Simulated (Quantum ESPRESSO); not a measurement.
**ZnSe (Stilleite) under uniaxial strain along [110]**

How do the gap, the valleys and the masses of ZnSe (Stilleite) change under stress along [110]? The cell was relaxed beforehand at this level; its volume lies 3.3 % over that of the starting entry.

Calculated with Quantum ESPRESSO 7.5; DFT PBE, scalar-relativistic, plane waves, PseudoDojo norm-conserving pseudopotentials, table sr-pbe-0.4.1-standard.

### 1. The starting structure

It takes space group F-43m (No. 216, cubic). The conventional cell has a = 5.729 Å, b = 5.729 Å, c = 5.729 Å, α = 90.00°, β = 90.00°, γ = 90.00°. Nearest to Zn lie 4 Se at 2.48 Å. Nearest to Se lie 4 Zn at 2.48 Å. Farther neighbours and most contacts between anions are not listed.

### 2. Ground state

The ground state of the cell from which the strained cells are made.

File scf.in:

```
&control
   calculation = 'scf'
   prefix = 'x'
   outdir = './tmp'
   pseudo_dir = './pseudo'
   tprnfor = .true.
   tstress = .true.
/
&system
   ibrav = 0
   nat = 2
   ntyp = 2
   ecutwfc = 86.0
   occupations = 'fixed'
   nbnd = 20
/
&electrons
   conv_thr = 1.0d-12
   mixing_beta = 0.7
   electron_maxstep = 100
/
ATOMIC_SPECIES
 Zn     65.3800  Zn.upf
 Se     78.9710  Se.upf
CELL_PARAMETERS angstrom
     0.000000000    2.864682497    2.864682497
     2.864682497    0.000000000    2.864682497
     2.864682497    2.864682497    0.000000000
ATOMIC_POSITIONS crystal
 Zn     0.000000000   0.000000000   0.000000000
 Se     0.750000000   0.750000000   0.750000000
K_POINTS automatic
 6 6 6 0 0 0
```

Run with:

```
$ OMP_NUM_THREADS=1 mpirun -n 4 pw.x -nk 4 -in scf.in > scf.out
```

What it wrote:

```text
Program PWSCF v.7.5

     This program is part of the open-source Quantum ESPRESSO suite
     for quantum simulation of materials; please cite
         "P. Giannozzi et al., J. Phys.:Condens. Matter 21 395502 (2009);
         "P. Giannozzi et al., J. Phys.:Condens. Matter 29 465901 (2017);
         "P. Giannozzi et al., J. Chem. Phys. 152 154105 (2020);
     in publications or presentations arising from this work. More details at

     Message from routine setup:
[...]
Total force =     0.000000     Total SCF correction =     0.000000

     Computing stress (Cartesian axis) and pressure

          total   stress  (Ry/bohr**3)                   (kbar)     P=        0.10
   0.00000066  -0.00000000  -0.00000000            0.10       -0.00       -0.00
  -0.00000000   0.00000066  -0.00000000           -0.00        0.10       -0.00
  -0.00000000  -0.00000000   0.00000066           -0.00       -0.00        0.10

     Writing all to output data dir ./tmp/x.save/ :
     XML data file, charge density, pseudopotentials, collected wavefunctions

   JOB DONE.
[key lines of the parts left out:]
!    total energy              =    -660.66033097 Ry
convergence has been achieved in  10 iterations
```

It took 6.5 s on 4 MPI ranks of Arm Neoverse V2, shared host; peak memory 0.08 GiB.

This step gave:

| Item | Value |
| --- | --- |
| free energy | -8988.7417 eV |
| energy per atom | -4494.3709 eV |
| volume per atom | 23.51 Å³ |
| pressure | 0.01 GPa |
| gap on the ground-state mesh | 1.159 eV |

At this level the gap is 1.16 eV on the k-mesh of the self-consistent run, which can miss the band edges.

### 3. Cell, strain +0 %

The unstrained member of the series.

Changes to scf.in since step 2:

```diff
@@ -13,7 +13,8 @@
    ecutwfc = 86.0
-   occupations = 'fixed'
-   nbnd = 20
+   occupations = 'smearing'
+   smearing = 'gaussian'
+   degauss = 0.001
 /
 &electrons
-   conv_thr = 1.0d-12
+   conv_thr = 1.0d-10
    mixing_beta = 0.7
```

What it wrote:

```text
[banner, memory and clock lines left out]
Program PWSCF v.7.5

     Message from routine setup:
     using ibrav=0 with symmetry is DISCOURAGED, use correct ibrav instead

     G-vector sticks info

     bravais-lattice index     =            0
     lattice parameter (alat)  =       7.6558  a.u.
     unit-cell volume          =     317.2898 (a.u.)^3
     number of atoms/cell      =            2
     number of atomic types    =            2
[...]
atom    2 type  2   force =     0.00000000   -0.00000000    0.00000000

     Total force =     0.000000     Total SCF correction =     0.000000

     Computing stress (Cartesian axis) and pressure

          total   stress  (Ry/bohr**3)                   (kbar)     P=        0.10
[...]
-0.00000000   0.00000069  -0.00000000           -0.00        0.10       -0.00
   0.00000000  -0.00000000   0.00000069            0.00       -0.00        0.10

     XML data file, charge density, pseudopotentials, collected wavefunctions
[key lines of the parts left out:]
!    total energy              =    -660.66033097 Ry
the Fermi energy is     8.4032 ev
convergence has been achieved in  10 iterations
```

The job ended after 7 s (4 MPI ranks; peak memory 0.08 GiB; 28 s of CPU time).

The pressure is 0.01 GPa.

The run ends at a pressure of 0.01 GPa.

### 4. Band edges, strain +0 %

The curvature is taken from levels at small steps around each extremum, in 13 directions and at two step lengths.

File bands.in:

```
&control
  verbosity = 'high'
   calculation = 'bands'
   prefix = 'x'
   outdir = './tmp'
   pseudo_dir = './pseudo'
/
&system
  nbnd = 26
   ibrav = 0
   nat = 2
   ntyp = 2
   ecutwfc = 86.0
   occupations = 'smearing'
   smearing = 'gaussian'
   degauss = 0.001
/
&electrons
  diago_full_acc = .true.
  diago_thr_init = 1.0d-9
   conv_thr = 1.0d-10
   mixing_beta = 0.7
   electron_maxstep = 100
/
ATOMIC_SPECIES
 Zn     65.3800  Zn.upf
 Se     78.9710  Se.upf
CELL_PARAMETERS angstrom
     0.000000000    2.864682497    2.864682497
     2.864682497    0.000000000    2.864682497
     2.864682497    2.864682497    0.000000000
ATOMIC_POSITIONS crystal
 Zn     0.000000000   0.000000000   0.000000000
 Se     0.750000000   0.750000000   0.750000000
K_POINTS crystal
 106
   0.000000000  0.000000000  0.000000000 1
   0.000000000  0.003647427  0.003647427 1
   0.003647427  0.000000000  0.003647427 1
   0.003647427  0.003647427  0.000000000 1
   0.002579120  0.002579120  0.005158241 1
  -0.002579120  0.002579120  0.000000000 1
   0.002579120  0.005158241  0.002579120 1
  -0.002579120  0.000000000  0.002579120 1
      [... 98 more points cut here ...]
```

Run with:

```
$ OMP_NUM_THREADS=1 mpirun -n 4 pw.x -nk 4 -in bands.in > bands.out
```

What it wrote:

```text
[banner, memory and clock lines left out]
Program PWSCF v.7.5

     Atomic positions and unit cell read from directory:
     ./tmp/x.save/

     Message from routine setup:
     using ibrav=0 with symmetry is DISCOURAGED, use correct ibrav instead

     G-vector sticks info

     bravais-lattice index     =            0
     lattice parameter (alat)  =       7.6558  a.u.
     unit-cell volume          =     317.2898 (a.u.)^3
     number of atoms/cell      =            2
     number of atomic types    =            2
     number of electrons       =        36.00
[...]
k = 0.0052-0.0000 0.0000 (  4279 PWs)   bands (ev):

[...]
19.3177  20.8956

          k =-0.0000 0.0052 0.0000 (  4279 PWs)   bands (ev):

[...]
19.3177  20.8956

          k = 0.0000-0.0000 0.0052 (  4279 PWs)   bands (ev):

[...]
19.3177  20.8956

     [... levels at further points cut ...]
          k = 0.0112-0.0112-0.0112 (  4279 PWs)   bands (ev):

[...]
-38.9418  -5.1569   1.4645   1.4647   1.4647   1.8031   1.8031   7.8557
     7.8943   7.8943   9.0932  13.7152  13.7237  13.7237  17.7320  19.2921
    19.2921  20.8764

     XML data file, pseudopotentials, collected wavefunctions
```

Run time: 22 s. Hardware: 4 MPI ranks; peak memory 0.08 GiB; 90 s of CPU time.

Principal masses from central differences at 0.008 and 0.03 1/Å; none where several bands meet, where no mass tensor could be fitted or where the gap at the point is too small for a parabola; 0.04 and 0.08 1/Å away from Γ, extrapolated to zero step, since the plane-wave count jumps with k. Band extrema:

```
      band  point  k1  k2  k3  valleys in the zone  degeneracy  E - E_VBM (eV)  direct gap there (eV)  m1 (m_e)  m2 (m_e)  m3 (m_e)  DOS mass of one valley (m_e)  conductivity mass (m_e)  non-parabolicity (1/eV)
conduction      Γ   0   0   0                    1           1           1.159                  1.159    0.0897    0.0897    0.0897                        0.0897                   0.0897                     0.88
   valence      Γ   0   0   0                    1           3               0                  1.159         -         -         -                             -                        -                        -
```

The gap is 1.159 eV. Spin–orbit coupling, left out, would remix the top valence bands.

### 5. Cell, strain -0.5 %

The strain along the axis is imposed. The two axes across it are adjusted in a few runs until their stresses vanish, with the ions relaxed where symmetry leaves them free; the last run is shown.

The cell differs from the one that the last finished run ended in (c 4.051 → 4.031 Å).

File relax.in:

```
&control
   calculation = 'relax'
   prefix = 'x'
   outdir = './tmp'
   pseudo_dir = './pseudo'
   tprnfor = .true.
   tstress = .true.
   forc_conv_thr = 1.5d-04
   etot_conv_thr = 1.0d-06
   nstep = 40
/
&system
   ibrav = 0
   nat = 2
   ntyp = 2
   ecutwfc = 86.0
   occupations = 'smearing'
   smearing = 'gaussian'
   degauss = 0.001
/
&electrons
   conv_thr = 1.0d-10
   mixing_beta = 0.7
   electron_maxstep = 100
/
&ions
/
ATOMIC_SPECIES
 Zn     65.3800  Zn.upf
 Se     78.9710  Se.upf
CELL_PARAMETERS angstrom
    -0.007541050    2.857900135    2.872561752
     2.857900135   -0.007541050    2.872561752
     2.850359085    2.850359085    0.000000000
ATOMIC_POSITIONS crystal
 Zn     0.000000000   0.000000000   0.000000000
 Se     0.750000000   0.750000000   0.750000000
K_POINTS automatic
 6 6 6 0 0 0
```

Run with:

```
$ OMP_NUM_THREADS=1 mpirun -n 4 pw.x -nk 4 -in relax.in > relax.out
```

What it wrote:

```text
[banner, memory and clock lines left out]
Program PWSCF v.7.5

     Message from routine setup:
     using ibrav=0 with symmetry is DISCOURAGED, use correct ibrav instead

     G-vector sticks info

     bravais-lattice index     =            0
     lattice parameter (alat)  =       7.6573  a.u.
     unit-cell volume          =     316.6555 (a.u.)^3
     number of atoms/cell      =            2
     number of atomic types    =            2
[...]
bfgs converged in   5 scf cycles and   4 bfgs steps
     (criteria: energy <  1.0E-06 Ry, force <  1.5E-04 Ry/Bohr)

     End of BFGS Geometry Optimization

     Final energy             =    -660.6603095857 Ry

     File ./tmp/x.bfgs deleted, as requested
Begin final coordinates

ATOMIC_POSITIONS (crystal)
Zn               0.0004288007        0.0004288007       -0.0004288007
Se               0.7495711993        0.7495711993        0.7504288007
End final coordinates

     XML data file, charge density, pseudopotentials, collected wavefunctions
[key lines of the parts left out:]
!    total energy              =    -660.66030959 Ry
the Fermi energy is     8.4453 ev
convergence has been achieved in   5 iterations
```

Run time: 54 s. Hardware: 4 MPI ranks; peak memory 0.18 GiB; 3.6 min of CPU time.

Hardly anything moved in the relaxation; the energy changed by under 0.2 meV an atom.

With a free strain of +0.03 % and +0.27 %, built into this cell, the stress on the free axes is gone.

### 6. Band edges, strain -0.5 %

File bands.in:

```
&control
  verbosity = 'high'
   calculation = 'bands'
   prefix = 'x'
   outdir = './tmp'
   pseudo_dir = './pseudo'
/
&system
  nbnd = 26
   ibrav = 0
   nat = 2
   ntyp = 2
   ecutwfc = 86.0
   occupations = 'smearing'
   smearing = 'gaussian'
   degauss = 0.001
/
&electrons
  diago_full_acc = .true.
  diago_thr_init = 1.0d-9
   conv_thr = 1.0d-10
   mixing_beta = 0.7
   electron_maxstep = 100
/
ATOMIC_SPECIES
 Zn     65.3800  Zn.upf
 Se     78.9710  Se.upf
CELL_PARAMETERS angstrom
    -0.007541050    2.857900135    2.872561752
     2.857900135   -0.007541050    2.872561752
     2.850359085    2.850359085    0.000000000
ATOMIC_POSITIONS crystal
 Zn     0.000428801   0.000428801  -0.000428801
 Se     0.749571199   0.749571199   0.750428801
K_POINTS crystal
 106
   0.000000000  0.000000000  0.000000000 1
  -0.000009602  0.003638791  0.003629190 1
   0.003638791 -0.000009602  0.003629190 1
   0.003657459  0.003657459  0.000000000 1
   0.002566225  0.002566225  0.005132450 1
  -0.002579803  0.002579803  0.000000000 1
   0.002579425  0.005159228  0.002566225 1
  -0.002593004 -0.000013200  0.002566225 1
      [... 98 more points cut here ...]
```

Run with:

```
$ OMP_NUM_THREADS=1 mpirun -n 4 pw.x -nk 4 -in bands.in > bands.out
```

What it wrote:

```text
[banner, memory and clock lines left out]
Program PWSCF v.7.5

     Atomic positions and unit cell read from directory:
     ./tmp/x.save/

     Message from routine setup:
     using ibrav=0 with symmetry is DISCOURAGED, use correct ibrav instead

     G-vector sticks info

     bravais-lattice index     =            0
     lattice parameter (alat)  =       7.6573  a.u.
     unit-cell volume          =     316.6555 (a.u.)^3
     number of atoms/cell      =            2
     number of atomic types    =            2
     number of electrons       =        36.00
[...]
k = 0.0052 0.0000-0.0000 (  4281 PWs)   bands (ev):

[...]
19.3942  20.8531

          k = 0.0000 0.0052-0.0000 (  4281 PWs)   bands (ev):

[...]
19.3942  20.8531

          k = 0.0000-0.0000 0.0052 (  4281 PWs)   bands (ev):

[...]
19.3973  20.8559

     [... levels at further points cut ...]
          k = 0.0112-0.0112-0.0112 (  4281 PWs)   bands (ev):

[...]
-38.9155  -5.1394   1.4866   1.4875   1.4896   1.8275   1.8287   7.8755
     7.9128   7.9447   9.1301  13.7159  13.7526  13.7832  17.7694  19.2801
    19.3718  20.8649

     XML data file, pseudopotentials, collected wavefunctions
```

Run time: 20 s. Hardware: 4 MPI ranks; peak memory 0.18 GiB; 80 s of CPU time.

Principal masses from central differences at 0.008 and 0.03 1/Å; none where several bands meet, where no mass tensor could be fitted or where the gap at the point is too small for a parabola; 0.04 and 0.08 1/Å away from Γ, extrapolated to zero step, since the plane-wave count jumps with k; none for the valence maximum, since another band lies close below it and the curvature changes within a few kT or between the two step lengths. Band extrema:

```
      band  point  k1  k2  k3  valleys in the zone  degeneracy  E - E_VBM (eV)  direct gap there (eV)  m1 (m_e)  m2 (m_e)  m3 (m_e)  DOS mass of one valley (m_e)  conductivity mass (m_e)  non-parabolicity (1/eV)
conduction      Γ   0   0   0                    1           1           1.146                  1.146    0.0897    0.0902    0.0905                        0.0901                   0.0901                     0.87
   valence      Γ   0   0   0                    1           1               0                  1.146         -         -         -                             -                        -                        -
```

The gap is 1.146 eV, -13 meV against the first member of the series.

### 7. Cell, strain +0.5 %

The cell differs from the one that the last finished run ended in (c 4.031 → 4.072 Å, α 60.2 → 59.8°, β 60.2 → 59.8°; other edges change by under 0.2 %).

Changes to relax.in since step 5:

```diff
@@ -31,5 +31,5 @@
 CELL_PARAMETERS angstrom
-    -0.007541050    2.857900135    2.872561752
-     2.857900135   -0.007541050    2.872561752
-     2.850359085    2.850359085    0.000000000
+     0.007391519    2.871614391    2.857323799
+     2.871614391    0.007391519    2.857323799
+     2.879005909    2.879005909    0.000000000
 ATOMIC_POSITIONS crystal
```

Run with:

```
$ OMP_NUM_THREADS=1 mpirun -n 4 pw.x -nk 4 -in relax.in > relax.out
```

What it wrote:

```text
[banner, memory and clock lines left out]
Program PWSCF v.7.5

     Message from routine setup:
     using ibrav=0 with symmetry is DISCOURAGED, use correct ibrav instead

     G-vector sticks info

     bravais-lattice index     =            0
     lattice parameter (alat)  =       7.6553  a.u.
     unit-cell volume          =     318.0061 (a.u.)^3
     number of atoms/cell      =            2
     number of atomic types    =            2
[...]
bfgs converged in   5 scf cycles and   4 bfgs steps
     (criteria: energy <  1.0E-06 Ry, force <  1.5E-04 Ry/Bohr)

     End of BFGS Geometry Optimization

     Final energy             =    -660.6603115598 Ry

     File ./tmp/x.bfgs deleted, as requested
Begin final coordinates

ATOMIC_POSITIONS (crystal)
Zn              -0.0004132213       -0.0004132213        0.0004132213
Se               0.7504132213        0.7504132213        0.7495867787
End final coordinates

     XML data file, charge density, pseudopotentials, collected wavefunctions
[key lines of the parts left out:]
!    total energy              =    -660.66031156 Ry
the Fermi energy is     8.3529 ev
convergence has been achieved in   5 iterations
```

It took 54 s on 4 MPI ranks; peak memory 0.18 GiB.

No atom moved by 0.005 Å in the relaxation.

With a free strain of -0.02 % and -0.26 %, built into this cell, the stress on the free axes is gone.

### 8. Band edges, strain +0.5 %

File bands.in:

```
&control
  verbosity = 'high'
   calculation = 'bands'
   prefix = 'x'
   outdir = './tmp'
   pseudo_dir = './pseudo'
/
&system
  nbnd = 26
   ibrav = 0
   nat = 2
   ntyp = 2
   ecutwfc = 86.0
   occupations = 'smearing'
   smearing = 'gaussian'
   degauss = 0.001
/
&electrons
  diago_full_acc = .true.
  diago_thr_init = 1.0d-9
   conv_thr = 1.0d-10
   mixing_beta = 0.7
   electron_maxstep = 100
/
ATOMIC_SPECIES
 Zn     65.3800  Zn.upf
 Se     78.9710  Se.upf
CELL_PARAMETERS angstrom
     0.007391519    2.871614391    2.857323799
     2.871614391    0.007391519    2.857323799
     2.879005909    2.879005909    0.000000000
ATOMIC_POSITIONS crystal
 Zn    -0.000413221  -0.000413221   0.000413221
 Se     0.750413221   0.750413221   0.749586779
K_POINTS crystal
 106
   0.000000000  0.000000000  0.000000000 1
   0.000009411  0.003656253  0.003665664 1
   0.003656253  0.000009411  0.003665664 1
   0.003638058  0.003638058  0.000000000 1
   0.002592016  0.002592016  0.005184032 1
  -0.002578707  0.002578707  0.000000000 1
   0.002579150  0.005157857  0.002592016 1
  -0.002565841  0.000012866  0.002592016 1
      [... 98 more points cut here ...]
```

Run with:

```
$ OMP_NUM_THREADS=1 mpirun -n 4 pw.x -nk 4 -in bands.in > bands.out
```

What it wrote:

```text
[banner, memory and clock lines left out]
Program PWSCF v.7.5

     Atomic positions and unit cell read from directory:
     ./tmp/x.save/

     Message from routine setup:
     using ibrav=0 with symmetry is DISCOURAGED, use correct ibrav instead

     G-vector sticks info

     bravais-lattice index     =            0
     lattice parameter (alat)  =       7.6553  a.u.
     unit-cell volume          =     318.0061 (a.u.)^3
     number of atoms/cell      =            2
     number of atomic types    =            2
     number of electrons       =        36.00
[...]
k = 0.0052-0.0000-0.0000 (  4283 PWs)   bands (ev):

[...]
19.3216  20.8109

          k =-0.0000 0.0052-0.0000 (  4283 PWs)   bands (ev):

[...]
19.3216  20.8109

          k = 0.0000-0.0000 0.0052 (  4283 PWs)   bands (ev):

[...]
19.3188  20.8097

     [... levels at further points cut ...]
          k = 0.0112-0.0112-0.0112 (  4283 PWs)   bands (ev):

[...]
-38.9694  -5.1764   1.4371   1.4386   1.4397   1.7744   1.7755   7.8313
     7.8415   7.8714   9.0508  13.6625  13.6865  13.7161  17.6903  19.2102
    19.2968  20.8247

     XML data file, pseudopotentials, collected wavefunctions
```

Elapsed: 22 s, on 4 MPI ranks; peak memory 0.18 GiB; 87 s of CPU time.

Principal masses from central differences at 0.008 and 0.03 1/Å; none where several bands meet, where no mass tensor could be fitted or where the gap at the point is too small for a parabola; 0.04 and 0.08 1/Å away from Γ, extrapolated to zero step, since the plane-wave count jumps with k; none for the valence maximum, since another band lies close below it and the curvature changes within a few kT or between the two step lengths. Band extrema:

```
      band  point  k1  k2  k3  valleys in the zone  degeneracy  E - E_VBM (eV)  direct gap there (eV)  m1 (m_e)  m2 (m_e)  m3 (m_e)  DOS mass of one valley (m_e)  conductivity mass (m_e)  non-parabolicity (1/eV)
conduction      Γ   0   0   0                    1           1           1.139                  1.139    0.0889    0.0892    0.0897                        0.0893                   0.0893                     0.88
   valence      Γ   0   0   0                    1           1               0                  1.139         -         -         -                             -                        -                        -
```

The gap is 1.139 eV, -21 meV against the first member of the series.

[end of part 1 of 3]

[Launcher and loader lines and one remark on files are left out of these logs.]

[Logs are printed without paths, hosts, clocks, repeated set-up lines and the standing remarks that a program may print on its own settings, such as how far it seeks lower states.]

[Hosts, paths, dates, database ids (printed as entryN), source tags and the programs' standing remarks are cut or masked in the printed files.]
